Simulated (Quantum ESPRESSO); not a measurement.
## AlAs (F-43m): phonons against volume

Aim: how the vibrations of AlAs shift with volume, and the expansion that follows.

What experiment has found for this phase:
- heat capacity C_P per formula unit 45.8 J/mol/K and bulk modulus 77 GPa near room temperature (given in “High-Throughput Prediction of Finite-Temperature Properties using the Quasi-Harmonic Approximation”, 2016, arXiv:1603.06924)

Program: Quantum ESPRESSO 7.5. Level of theory: DFT LDA, scalar-relativistic, plane waves, GBRV ultrasoft pseudopotentials. Results are calculated unless marked as measured.

**1. Starting point**

The structure is cubic, space group F-43m (No. 216). Conventional cell: a = 5.661 Å, b = 5.661 Å, c = 5.661 Å, α = 90.00°, β = 90.00°, γ = 90.00°. Nearest to Al lie 4 As at 2.45 Å. Nearest to As lie 4 Al at 2.45 Å. Farther neighbours are not listed.

Coordinates:

```cif
data_structure
_symmetry_space_group_name_H-M 'P 1'
_symmetry_Int_Tables_number 1
_cell_length_a 4.0028
_cell_length_b 4.0028
_cell_length_c 4.0028
_cell_angle_alpha 60.000
_cell_angle_beta 60.000
_cell_angle_gamma 60.000
_cell_volume 45.35
loop_
_atom_site_label
_atom_site_type_symbol
_atom_site_fract_x
_atom_site_fract_y
_atom_site_fract_z
_atom_site_occupancy
Al1 Al 0.00000 0.00000 0.00000 1
As2 As 0.25000 0.25000 0.25000 1
```

**2. A first coarse run**

A cheap single point shows whether the cell is a metal or an insulator and how far it is from rest; that sets the k-mesh and the occupations of what follows.

The input, probe.in:

```
&control
   calculation = 'scf'
   prefix = 'x'
   outdir = './tmp'
   pseudo_dir = './pseudo'
   tprnfor = .true.
   tstress = .true.
   verbosity = 'high'
/
&system
   ibrav = 0
   nat = 2
   ntyp = 2
   ecutwfc = 30.0
   ecutrho = 180.0
   occupations = 'smearing'
   smearing = 'gaussian'
   degauss = 0.01
/
&electrons
   conv_thr = 1.0d-07
   mixing_beta = 0.7
   electron_maxstep = 100
/
ATOMIC_SPECIES
 Al     26.9815  Al.upf
 As     74.9216  As.upf
CELL_PARAMETERS angstrom
     0.000000000    2.830400000    2.830400000
     2.830400000    0.000000000    2.830400000
     2.830400000    2.830400000    0.000000000
ATOMIC_POSITIONS crystal
 Al     0.000000000   0.000000000   0.000000000
 As     0.250000000   0.250000000   0.250000000
K_POINTS automatic
 6 6 6 0 0 0
```

The run is started by

```console
$ OMP_NUM_THREADS=1 mpirun -n 8 pw.x -nk 8 -in probe.in > probe.out
```

The log of the run:

```text
Program PWSCF v.7.5

     This program is part of the open-source Quantum ESPRESSO suite
     for quantum simulation of materials; please cite
         "P. Giannozzi et al., J. Phys.:Condens. Matter 21 395502 (2009);
         "P. Giannozzi et al., J. Phys.:Condens. Matter 29 465901 (2017);
         "P. Giannozzi et al., J. Chem. Phys. 152 154105 (2020);
     in publications or presentations arising from this work. More details at

     Message from routine setup:
     using ibrav=0 with symmetry is DISCOURAGED, use correct ibrav instead

     G-vector sticks info
     --------------------
     sticks:   dense  smooth     PW     G-vecs:    dense   smooth      PW
     Sum         703     475    151                12387     6855    1243

     Using Slab Decomposition

     bravais-lattice index     =            0
     lattice parameter (alat)  =       7.5642  a.u.
     unit-cell volume          =     306.0343 (a.u.)^3
     number of atoms/cell      =            2
     number of atomic types    =            2
     number of electrons       =         8.00
     number of Kohn-Sham states=            8
     kinetic-energy cutoff     =      30.0000  Ry
     charge density cutoff     =     180.0000  Ry
     scf convergence threshold =      1.0E-07
     mixing beta               =       0.7000
     number of iterations used =            8  plain     mixing
     Exchange-correlation= SLA  PZ   NOGX NOGC
                           (   1   1   0   0   0   0   0)

     celldm(1)=   7.564177  celldm(2)=   0.000000  celldm(3)=   0.000000
     celldm(4)=   0.000000  celldm(5)=   0.000000  celldm(6)=   0.000000

     crystal axes: (cart. coord. in units of alat)
               a(1) = (   0.000000   0.707107   0.707107 )
               a(2) = (   0.707107   0.000000   0.707107 )
               a(3) = (   0.707107   0.707107   0.000000 )

     reciprocal axes: (cart. coord. in units 2 pi/alat)
               b(1) = ( -0.707107  0.707107  0.707107 )
               b(2) = (  0.707107 -0.707107  0.707107 )
               b(3) = (  0.707107  0.707107 -0.707107 )

     PseudoPot. # 1 for Al read from file:
     ./pseudo/Al.upf
     Pseudo is Ultrasoft + core correction, Zval =  3.0
     Using radial grid of  893 points,  3 beta functions with:
                l(1) =   0
                l(2) =   1
                l(3) =   2
     Q(r) pseudized with  8 coefficients,  rinner =    0.900   0.900   0.900
                                                       0.900   0.900

     PseudoPot. # 2 for As read from file:
     ./pseudo/As.upf
     Pseudo is Ultrasoft + core correction, Zval =  5.0
     Using radial grid of  875 points,  6 beta functions with:
                l(1) =   0
                l(2) =   0
                l(3) =   1
                l(4) =   1
                l(5) =   2
                l(6) =   2
     Q(r) pseudized with  8 coefficients,  rinner =    1.300   1.300   1.300
                                                       1.300   1.300

     atomic species   valence    mass     pseudopotential
     Al                3.00    26.98150     Al( 1.00)
     As                5.00    74.92160     As( 1.00)

     24 Sym. Ops. (no inversion) found

                                    s                        frac. trans.

      isym =  1     identity

 cryst.   s( 1) = (     1          0          0      )
                  (     0          1          0      )
                  (     0          0          1      )

 cart.    s( 1) = (  1.0000000 -0.0000000  0.0000000 )
                  ( -0.0000000  1.0000000  0.0000000 )
                  ( -0.0000000  0.0000000  1.0000000 )

      isym =  2     180 deg rotation - cart. axis [0,0,1]

 cryst.   s( 2) = (     0          1         -1      )
                  (     1          0         -1      )
                  (     0          0         -1      )

 cart.    s( 2) = ( -1.0000000  0.0000000  0.0000000 )
                  (  0.0000000 -1.0000000  0.0000000 )
                  (  0.0000000 -0.0000000  1.0000000 )

      isym =  3     180 deg rotation - cart. axis [0,1,0]

 cryst.   s( 3) = (     0         -1          1      )
                  (     0         -1          0      )
                  (     1         -1          0      )

 cart.    s( 3) = ( -1.0000000 -0.0000000 -0.0000000 )
                  (  0.0000000  1.0000000 -0.0000000 )
                  (  0.0000000  0.0000000 -1.0000000 )

      isym =  4     180 deg rotation - cart. axis [1,0,0]

 cryst.   s( 4) = (    -1          0          0      )
                  (    -1          0          1      )
                  (    -1          1          0      )

 cart.    s( 4) = (  1.0000000  0.0000000 -0.0000000 )
                  ( -0.0000000 -1.0000000 -0.0000000 )
                  ( -0.0000000 -0.0000000 -1.0000000 )

      isym =  5     120 deg rotation - cart. axis [-1,-1,-1]

 cryst.   s( 5) = (     0          0          1      )
[...]
cart.    s( 5) = (  0.0000000  1.0000000 -0.0000000 )
[...]
isym =  6     120 deg rotation - cart. axis [-1,1,1]

 cryst.   s( 6) = (     1         -1          0      )
[...]
cart.    s( 6) = ( -0.0000000 -1.0000000 -0.0000000 )
[...]
isym =  7     120 deg rotation - cart. axis [1,1,-1]

 cryst.   s( 7) = (    -1          1          0      )
[...]
cart.    s( 7) = ( -0.0000000  1.0000000  0.0000000 )
[...]
isym =  8     120 deg rotation - cart. axis [1,-1,1]

 cryst.   s( 8) = (     0          0         -1      )
[...]
cart.    s( 8) = (  0.0000000 -1.0000000  0.0000000 )
[...]
isym =  9     120 deg rotation - cart. axis [1,1,1]

 cryst.   s( 9) = (     0          1          0      )
[...]
cart.    s( 9) = ( -0.0000000  0.0000000  1.0000000 )
[...]
isym = 10     120 deg rotation - cart. axis [-1,1,-1]

 cryst.   s(10) = (    -1          0          1      )
[...]
cart.    s(10) = (  0.0000000 -0.0000000  1.0000000 )
[...]
isym = 11     120 deg rotation - cart. axis [1,-1,-1]

 cryst.   s(11) = (     1          0         -1      )
[...]
cart.    s(11) = (  0.0000000  0.0000000 -1.0000000 )
[...]
isym = 12     120 deg rotation - cart. axis [-1,-1,1]

 cryst.   s(12) = (     0         -1          0      )
[...]
cart.    s(12) = ( -0.0000000 -0.0000000 -1.0000000 )
[...]
occupation numbers
     1.0000   1.0000   1.0000   1.0000   0.0000   0.0000   0.0000   0.0000

          k = 0.1179 0.1179-0.1179 (   869 PWs)   bands (ev):

    -7.0359   2.4895   4.3682   4.3682   7.2937   9.3006   9.3007   9.7114

     occupation numbers
     1.0000   1.0000   1.0000   1.0000   0.0000   0.0000   0.0000   0.0000

          k = 0.2357 0.2357-0.2357 (   854 PWs)   bands (ev):

    -6.3587   0.0891   3.9638   3.9638   6.8459   9.4434   9.4434  11.9859

     occupation numbers
     1.0000   1.0000   1.0000   1.0000   0.0000   0.0000   0.0000   0.0000

          k =-0.3536-0.3536 0.3536 (   862 PWs)   bands (ev):

    -5.8875  -0.9897   3.8012   3.8012   6.6182   9.2629   9.2629  12.2369

     occupation numbers
     1.0000   1.0000   1.0000   1.0000   0.0000   0.0000   0.0000   0.0000

          k = 0.2357 0.0000-0.0000 (   869 PWs)   bands (ev):

    -6.9455   2.5745   3.8409   3.8409   7.8273   8.4096  10.1948  10.1948

     occupation numbers
     1.0000   1.0000   1.0000   1.0000   0.0000   0.0000   0.0000   0.0000

          k = 0.3536 0.1179-0.1179 (   847 PWs)   bands (ev):

    -6.3932   0.7378   3.1791   3.3916   7.6170   9.0287  10.1129  10.7962

     occupation numbers
     1.0000   1.0000   1.0000   1.0000   0.0000   0.0000   0.0000   0.0000

          k =-0.2357-0.4714 0.4714 (   842 PWs)   bands (ev):

    -5.7812  -0.6801   2.4868   3.3575   7.4887   9.3167  10.3649  11.6682

     occupation numbers
     1.0000   1.0000   1.0000   1.0000   0.0000   0.0000   0.0000   0.0000

          k =-0.1179-0.3536 0.3536 (   848 PWs)   bands (ev):

    -5.9486  -0.3301   2.2798   3.7437   7.7994   9.4067  10.0265  11.9635

     occupation numbers
     1.0000   1.0000   1.0000   1.0000   0.0000   0.0000   0.0000   0.0000

          k = 0.0000-0.2357 0.2357 (   853 PWs)   bands (ev):

[...]
occupation numbers
[...]
k = 0.4714 0.0000-0.0000 (   837 PWs)   bands (ev):

[...]
occupation numbers
[...]
k =-0.1179-0.5893 0.5893 (   847 PWs)   bands (ev):

[...]
occupation numbers
[...]
k =-0.0000-0.4714 0.4714 (   856 PWs)   bands (ev):

[...]
occupation numbers
[...]
k =-0.7071 0.0000 0.0000 (   846 PWs)   bands (ev):

    -5.3419  -0.8403   2.4397   2.4397   5.9616   6.8125  14.8280  14.8280

     occupation numbers
     1.0000   1.0000   1.0000   1.0000   0.0000   0.0000   0.0000   0.0000

          k =-0.2357-0.4714 0.7071 (   851 PWs)   bands (ev):

    -5.8352  -0.0544   1.8773   2.9639   8.2205   9.0728   9.6990  12.4798

     occupation numbers
     1.0000   1.0000   1.0000   1.0000   0.0000   0.0000   0.0000   0.0000

          k =-0.1179-0.3536 0.5893 (   842 PWs)   bands (ev):

    -5.4767  -0.5354   1.4197   2.5796   8.4888   9.1151  11.2436  11.9619

     occupation numbers
     1.0000   1.0000   1.0000   1.0000   0.0000   0.0000   0.0000   0.0000

          k =-0.7071 0.2357 0.0000 (   858 PWs)   bands (ev):

    -5.3175  -0.6022   1.6636   1.9071   7.7198   8.6480  11.6675  12.3617

     occupation numbers
     1.0000   1.0000   1.0000   1.0000   0.0000   0.0000   0.0000   0.0000

     the Fermi energy is     5.3155 ev

!    total energy              =     -46.51705675 Ry
     estimated scf accuracy    <          6.9E-09 Ry
     smearing contrib. (-TS)   =      -0.00000000 Ry
     internal energy E=F+TS    =     -46.51705675 Ry

     The total energy is F=E-TS. E is the sum of the following terms:
     one-electron contribution =       4.03758133 Ry
     hartree contribution      =       1.64362749 Ry
     xc contribution           =     -35.37697862 Ry
     ewald contribution        =     -16.82128695 Ry

     convergence has been achieved in   6 iterations

     Forces acting on atoms (cartesian axes, Ry/au):

     atom    1 type  1   force =     0.00000000   -0.00000000   -0.00000000
     atom    2 type  2   force =     0.00000000    0.00000000    0.00000000
     The non-local contrib.  to forces
     atom    1 type  1   force =     0.00000000    0.00000000    0.00000000
     atom    2 type  2   force =     0.00000000    0.00000000    0.00000000
     The ionic contribution  to forces
     atom    1 type  1   force =     0.00000000    0.00000000    0.00000000
     atom    2 type  2   force =     0.00000000   -0.00000000    0.00000000
     The local contribution  to forces
     atom    1 type  1   force =     0.00000000    0.00000000    0.00000000
     atom    2 type  2   force =    -0.00000000   -0.00000000   -0.00000000
     The core correction contribution to forces
     atom    1 type  1   force =     0.00000000    0.00000000   -0.00000000
     atom    2 type  2   force =    -0.00000000    0.00000000   -0.00000000
     The Hubbard contrib.    to forces
     atom    1 type  1   force =     0.00000000    0.00000000    0.00000000
     atom    2 type  2   force =     0.00000000    0.00000000    0.00000000
     The SCF correction term to forces
     atom    1 type  1   force =    -0.00000000   -0.00000000   -0.00000000
     atom    2 type  2   force =    -0.00000000    0.00000000   -0.00000000

     Total force =     0.000000     Total SCF correction =     0.000000

     Computing stress (Cartesian axis) and pressure

          total   stress  (Ry/bohr**3)                   (kbar)     P=       -9.29
  -0.00006314  -0.00000000  -0.00000000           -9.29       -0.00       -0.00
  -0.00000000  -0.00006314   0.00000000           -0.00       -9.29        0.00
  -0.00000000   0.00000000  -0.00006314           -0.00        0.00       -9.29

     kinetic stress (kbar)   1978.44     -0.00      0.00
                                0.00   1978.44      0.00
                                0.00      0.00   1978.44

     local   stress (kbar)   3951.41      0.00      0.00
                                0.00   3951.41      0.00
                                0.00      0.00   3951.41

     nonloc. stress (kbar)  -2334.65      0.00     -0.00
                               -0.00  -2334.65     -0.00
                               -0.00     -0.00  -2334.65

     hartree stress (kbar)    263.35     -0.00     -0.00
                               -0.00    263.35      0.00
                               -0.00      0.00    263.35

     exc-cor stress (kbar)  13463.22      0.00      0.00
                                0.00  13463.22      0.00
                                0.00      0.00  13463.22

     corecor stress (kbar) -14635.84     -0.00      0.00
                               -0.00 -14635.84      0.00
                                0.00      0.00 -14635.84

     ewald   stress (kbar)  -2695.23      0.00     -0.00
                                0.00  -2695.23      0.00
                               -0.00      0.00  -2695.23

     hubbard stress (kbar)      0.00      0.00      0.00
                                0.00      0.00      0.00
                                0.00      0.00      0.00

     DFT-D   stress (kbar)      0.00      0.00      0.00
[...]
XDM     stress (kbar)      0.00      0.00      0.00
[...]
dft-nl  stress (kbar)      0.00      0.00      0.00
                                0.00      0.00      0.00
                                0.00      0.00      0.00

     TS-vdW  stress (kbar)      0.00      0.00      0.00
                                0.00      0.00      0.00
                                0.00      0.00      0.00

     MDB     stress (kbar)      0.00      0.00      0.00
                                0.00      0.00      0.00
                                0.00      0.00      0.00

     3D-RISM stress (kbar)      0.00      0.00      0.00
                                0.00      0.00      0.00
                                0.00      0.00      0.00

     Writing all to output data dir ./tmp/x.save/ :
     XML data file, charge density, pseudopotentials, collected wavefunctions

   JOB DONE.
```

Wall time 1.4 s (8 MPI ranks of Arm Neoverse V1, shared host).

Numbers from this step:

- volume per atom: 22.67 Å³
- pressure: -0.9290 GPa
- gap on the k-mesh: 1.326 eV

The start is under -0.93 GPa at this level and looks like an insulator or semiconductor on this mesh.

[end of part 1 of 9]

[Logs are printed without paths, hosts, clocks, repeated set-up lines and the standing remarks that a program may print on its own settings, such as how far it seeks lower states.]

[Hosts, paths, dates, database ids (printed as entryN), source tags and the programs' standing remarks are cut or masked in the printed files.]

[A step with changed settings may run another functional than the one named; its input shows which.]

[Of the runs on displaced cells, only some may be shown.]
